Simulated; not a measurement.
# GaGeTe (layers cut from the bulk crystal): the gap up the ladder of methods, part 2 of 2

Wanted: a ladder of band gaps for GaGeTe (layers cut from the bulk crystal), from density functionals to G0W0.

Density functionals, hybrids and G0W0, plane waves, PAW. Known limits of the many-body steps: finite bands, screening cutoff and k mesh; no spin-orbit coupling in G0W0; d shells not analysed; screening cutoff under 40 eV in some runs.

So far. Step 5 (HSE06 on the 3×3×1 mesh): Over mesh and listed points the gap is 1.641 eV, from k = (0.100, 0.000, 0.000) to k = Γ. The least direct gap found is 1.672 eV, at k = Γ. On the 3×3×1 mesh alone the same run gives 1.672 eV, so that mesh misses an edge of HSE06: 1.672 − 1.641 = +0.031 eV. HSE06 against PBE: 1.641 − 0.908 = +0.733 eV. The runs also differ in mesh (6×6×1 and 3×3×1), so how much of this comes from the functional alone is not known.

## 7. G0W0@PBE, 6×6×1 mesh, 678 empty bands, screening to 65 eV, PAW set soft_1 files

G0W0 replaces the xc potential by a self-energy built once from the orbitals of the start. Levels are corrected in the window of bands that the input names, at points of the mesh.

This step: G0W0 on PBE, plane waves, PAW; PAW set soft_1.

input.yaml reads:

```yaml
crystal:
  lattice:
    - [4.0721207881, 0.0, 0.0]
    - [-2.0360603941, 3.5265600498, 0.0]
    - [0.0, 0.0, 39.7]
  atoms:
    - { symbol: Te, position: [0.8863649167, 0.7727298333, 0.396238935] }
    - { symbol: Ga, position: [0.21969825, 0.4393965, 0.4283536047] }
    - { symbol: Ge, position: [0.21969825, 0.4393965, 0.4898808998] }
    - { symbol: Ge, position: [0.5530315833, 0.1060631667, 0.5101191002] }
    - { symbol: Ga, position: [0.5530315833, 0.1060631667, 0.5716463953] }
    - { symbol: Te, position: [0.8863649167, 0.7727298333, 0.603761065] }
  periodic: [true, true, false]
kpoints:
  mp_grid: { grid: [6, 6, 1] }
hamiltonian:
  xc: pbe
  pseudopotentials: { kind: paw, paw: { folder: soft_1 } }
scf:
  occupations: { method: fixed }
  convergence: { dr2_threshold: 1.0e-10 }
gw:
  n_empty_bands: 678
  ecut_chi: 65.0
  qp_bands: [v2, c2]
  qp_kpoints: band_edges
  screening: { model: contour_deformation }
```

On the command line:

```
$ dft run input.yaml --threads 4 --pin off --max-ram 17510MiB --backend cpu --events-out ev --progress --plain --runs-dir out
```

Numbers of over 12 decimals in the logs are rounded to 6 here.

What it wrote:

```text
[...]
Crystal: 6 atoms, lattice volume = 570.115 Å³
Basis set: ecut = 420 eV, 11125 PW (Γ)
Bands: 52, of which v1, the nominal top of the filled ones, is band 43 counted from 1 (42 counted from 0)
Symmetry: 12 space group operations
[...]
k-points: 7 of 36
[...]
1    45     -2.6040    -8.9938    -3.5293   -12.8508  0.7243    -2.2692    -2.2763  root
[...]
6    42     -6.8847   -15.1098     2.0237   -12.5814  0.6794    -7.4106    -7.3893  root
     6    43     -6.5762   -15.3623     1.9059   -12.9753  0.6937    -7.0769    -7.0572  root
     6    44     -2.8604    -8.1433    -3.4545   -11.8717  0.7293    -2.5816    -2.5865  root
     6    45     -2.8604    -8.1433    -3.4545   -11.8717  0.7293    -2.5816    -2.5865  root
[key lines of the parts left out:]
SCF converged after 13 iterations
Free energy (F): -30117.551854 eV
Fermi energy:    -5.061956 eV
```

Elapsed: 12 min, on 4 threads of Arm Neoverse V1, shared host; peak memory 6.4 GiB.

This step gave:

| Quantity | Value |
| --- | --- |
| bands summed | 721 |
| plane waves in the screening matrix | 707 |
| G0W0 gap over the corrected points | 1.727 eV |
| k of the valence top | 0, 0, 0 |
| k of the conduction bottom | 0, 0, 0 |
| starting gap on the mesh | 0.9719 eV |
| Z at the valence top | 0.7238 |
| Z at the conduction bottom | 0.7319 |
| least direct G0W0 gap over the corrected points | 1.727 eV |

Over 6 of 7 irreducible mesh points the G0W0 gap is 1.727 eV, direct, at k = Γ. The PBE gap of this run on the mesh is 0.972 eV. Other states bound it: the two that bound the G0W0 gap lie 0.977 eV apart in PBE, so state for state the correction is 1.727 − 0.977 = +0.750 eV, while gap against gap it is 1.727 − 0.972 = +0.755 eV.

## 8. The ladder

Each gap is the least one over the points named; times are wall times on shared hosts, not benchmarks. A G0W0 time includes the run's own self-consistent start. Runs with listed points see these and the mesh alone, so an edge that moves elsewhere is missed. Rows marked * are further runs, not shown as steps, whose inputs differ from the G0W0 step on the same start in the columns given; solver thresholds can differ too. Rows marked ? have an edge level that the program doubts.

```csv
level,mesh,"files, cutoff","bands summed, screening",points,gap (eV),valence top,conduction bottom,least direct gap (eV),time
PBE,6×6×1,"soft_1 PAW, 420 eV",-,mesh and path,0.908,"(0.100, 0.000, 0.000)",Γ,0.972,10 s
PBE+SOC,6×6×1,"soft_1 PAW, 420 eV",-,mesh and path,0.810,"(0.050, 0.000, 0.000)",Γ,0.823,2.8 min
r2SCAN,6×6×1,"soft_1 PAW, 500 eV",-,mesh and listed points,1.212,"(0.100, 0.000, 0.000)",Γ,1.247,18 s
HSE06,3×3×1,"soft_1 PAW, 420 eV",-,mesh and listed points,1.641,"(0.100, 0.000, 0.000)",Γ,1.672,2.2 min
PBE0,3×3×1,"soft_1 PAW, 420 eV",-,mesh and listed points,2.278,"(0.100, 0.000, 0.000)",Γ,2.321,2.2 min
G0W0@PBE*?,6×6×1,"soft_1 PAW, 420 eV","154, 19.5 eV",6 of 7 irreducible mesh points,1.749,Γ,Γ,1.749,73 s
G0W0@PBE*,6×6×1,"soft_1 PAW, 420 eV","358, 39 eV",6 of 7 irreducible mesh points,1.670,Γ,Γ,1.670,3.2 min
G0W0@PBE,6×6×1,"soft_1 PAW, 420 eV","721, 65 eV",6 of 7 irreducible mesh points,1.727,Γ,Γ,1.727,12 min
G0W0@PBE*,3×3×1,"soft_1 PAW, 420 eV","358, 39 eV",2 of 3 irreducible mesh points,1.376,Γ,Γ,1.376,41 s
```

## 9. Outcome

```yaml
pbe_over_mesh_and_path: 0.908 eV
pbe_soc_over_mesh_and_path: 0.810 eV
r2scan_over_mesh_and_listed_points: 1.212 eV
hse06_over_mesh_and_listed_points: 1.641 eV
pbe0_over_mesh_and_listed_points: 2.278 eV
g0w0_pbe_721_bands_6x6x1_over_6_of_7_irreducible_mesh_points: 1.727 eV
known_limits: finite bands, screening cutoff and k mesh; no spin-orbit coupling in G0W0; d shells not analysed; screening cutoff under 40 eV in some runs
```

In words: The rows run from 0.810 eV (PBE+SOC) to 2.278 eV (PBE0). They differ in mesh, plane-wave cutoff, bands and screening cutoff of G0W0 and the points over which the gap was sought as well as in level, so only pairs that share these are like for like. PBE0 against HSE06: 2.278 − 1.641 = +0.637 eV, with the same mesh, files and cutoff, and both edges at the same k points. G0W0@PBE (721 bands, 6×6×1) moves the gap of its own start on the mesh by 1.727 − 0.972 = +0.755 eV, with other states at the edges (they lie 0.977 eV apart at the start). Over mesh and path, PBE puts the valence top at k = (0.100, 0.000, 0.000), where no G0W0 correction was computed. The G0W0 gap over the whole zone is therefore not known from this run; at its settings it can only be equal to or under the 1.727 eV found, and no correction is carried over from another point. For the start itself the gap is 0.908 eV over mesh and path and 0.972 eV on the mesh of the G0W0 run. What spin-orbit coupling does to the G0W0 levels was not computed, so no sum with the G0W0 gap is formed. For G0W0@PBE: from 154 bands and 19.5 eV to 721 bands and 65 eV the gap moves by 1.727 − 1.749 = −0.022 eV (rung by rung 1.749, 1.670, 1.727 eV); bands and screening cutoff rise together, so their parts are not told apart. An edge row is in doubt in the run with 154 bands, so no limit is drawn and it is not known. With the 3×3×1 mesh in place of the 6×6×1 mesh and all else as in the G0W0@PBE row with 358 bands, the gap differs by 1.376 − 1.670 = −0.294 eV, and that of the start by 0.953 − 0.972 = −0.019 eV. The G0W0 runs are scalar-relativistic. One-shot GW is known to converge slowly in bands for compounds with shallow d shells. The cell holds Ga; the filling of the d shell and its place against the gap were not analysed here. G0W0 is shown with one set of atomic data (soft_1 PAW), so the error from the files is not known here. A screening cutoff under 40 eV is crude: G0W0@PBE with 154 bands at 19.5 eV and G0W0@PBE with 358 bands at 39 eV. Failed or unusable runs of this series, left out of the table: G0W0@HSE06 (6×6×1 mesh, soft_1 PAW files, 420 eV, 315 empty bands) reached its time limit after 20 min; G0W0@PBE (6×6×1 mesh, soft_1 PAW files, 420 eV, 1246 empty bands) reached its time limit after 25 min.

[Paths, hosts, dates, memory and timing lines, banners, echoed tables and standing remarks are left out of the program output.]

[Logs are printed without paths, hosts, clocks, repeated set-up lines and the standing remarks that a program may print on its own settings, such as how far it seeks lower states.]

[Runs of the session that timed out or met a known fault of the program may be left out.]

[Cells called generated may have been cut or substituted from an entry of the Crystallography Open Database or the Materials Project.]

[Hosts, paths, dates, database ids (printed as entryN), source tags and the programs' standing remarks are cut or masked in the printed files.]
